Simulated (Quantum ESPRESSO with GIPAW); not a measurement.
# 87Rb NMR parameters across crystals

All values are calculated: GIPAW with PBEsol, plane-wave PAW files from pslibrary 1.0.0 recipes, without spin-orbit coupling and without the macroscopic shape term, which differs by a few ppm between crystals (Quantum ESPRESSO with GIPAW, a patched development version). 

Some cells are computed entries of the Materials Project and may be hypothetical forms.

One Rb site from each crystal (a cation's neighbours lie within 1.2 to 1.3 times its shortest bond, with room for larger anions, an anion's are the cations that count it, and covalent partners count by their radii):

```
   crystal  space group  surroundings  neighbours  mean bond (Å)  σ_iso (ppm)  span (ppm)
  KRb2ScF6        Fm-3m         RbF12          12          3.198         3229           0
  KRb2ScF6         I4/m         RbF12          12          3.210         3189          36
   Rb2GeF6        Fm-3m         RbF12          12          2.999         3172           0
RbBe2BO3F2          R32          RbF6           6          2.833         3168          44
   RbH2PO4        I-42d          RbO8           8          3.061         3165           9
    RbAlF4       P4/mmm          RbF8           8          2.930         3161          63
     RbPO3         Pnma          RbO8           8          3.047         3136          59
    RbMgF3        Pm-3m         RbF12          12          2.869         3027           0
```

Ranges by kind of site: F12: 3027 to 3229 ppm (4 sites); O8: 3136 to 3165 ppm (2 sites).

Q: What do these two sites give?

```
  crystal  space group  surroundings  neighbours  mean bond (Å)
 KRb2GaF6        Fm-3m         RbF12          12          3.109
Rb2NaAlF6        Fm-3m         RbF12          12          3.000
```

Calculated:

```
  crystal  space group  surroundings  neighbours  mean bond (Å)  σ_iso (ppm)  span (ppm)
 KRb2GaF6        Fm-3m         RbF12          12          3.109         3192           0
Rb2NaAlF6        Fm-3m         RbF12          12          3.000         3135           0
```

KRb2GaF6 (Fm-3m) lies inside the range of the 4 listed sites of the same kind. Rb2NaAlF6 (Fm-3m) lies inside the range of the 4 listed sites of the same kind.

Wall times in the study that this comes from, which may hold more runs than are used here (PBEsol), on shared hosts:

| program | run | formula | atoms | k-mesh | cutoff | hardware | runs | wall time |
| --- | --- | --- | --- | --- | --- | --- | --- | --- |
| Quantum ESPRESSO | SCF | RbPH2O4; RbMgF3 | 5 to 16 | 3×3×3 to 4×4×4 | 55 Ry to 65 Ry | 4 MPI ranks of Arm Neoverse V1 | 2 | 8.6 s to 2.3 min each |
| Quantum ESPRESSO's gipaw.x | NMR shieldings | various | 5 to 16 | 3×3×3 to 4×4×4 | 55 Ry to 75 Ry | 4 MPI ranks of Arm Neoverse V1 | 5 | 36 s to 8.7 min each |
| Quantum ESPRESSO's pw.x | SCF | various | 6 to 20 | 4×3×2 to 5×5×3 | 55 Ry to 60 Ry | 4 MPI ranks of Arm Neoverse V2 | 5 | 12 s to 3.1 min each |
| Quantum ESPRESSO's gipaw.x | NMR shieldings | various | 6 to 20 | 4×3×2 to 5×5×3 | 55 Ry to 60 Ry | 4 MPI ranks of Arm Neoverse V2 | 5 | 76 s to 17 min each |
| Quantum ESPRESSO's pw.x | SCF | KRb2GaF6; Rb2NaAlF6; Rb2GeF6 | 9 to 10 | 3×3×3 | 55 Ry to 75 Ry | 4 MPI ranks of Arm Neoverse V1 | 3 | 23 to 58 s each |

Each time is that of one step. Some steps read the files of earlier runs, which need not all be listed here.

[Logs are printed without paths, hosts, clocks, repeated set-up lines and the standing remarks that a program may print on its own settings, such as how far it seeks lower states.]

[Hosts, paths, dates, database ids (printed as entryN), source tags and the programs' standing remarks are cut or masked in the printed files.]

[This study's Quantum ESPRESSO runs used a patched development version (8.0dev).]
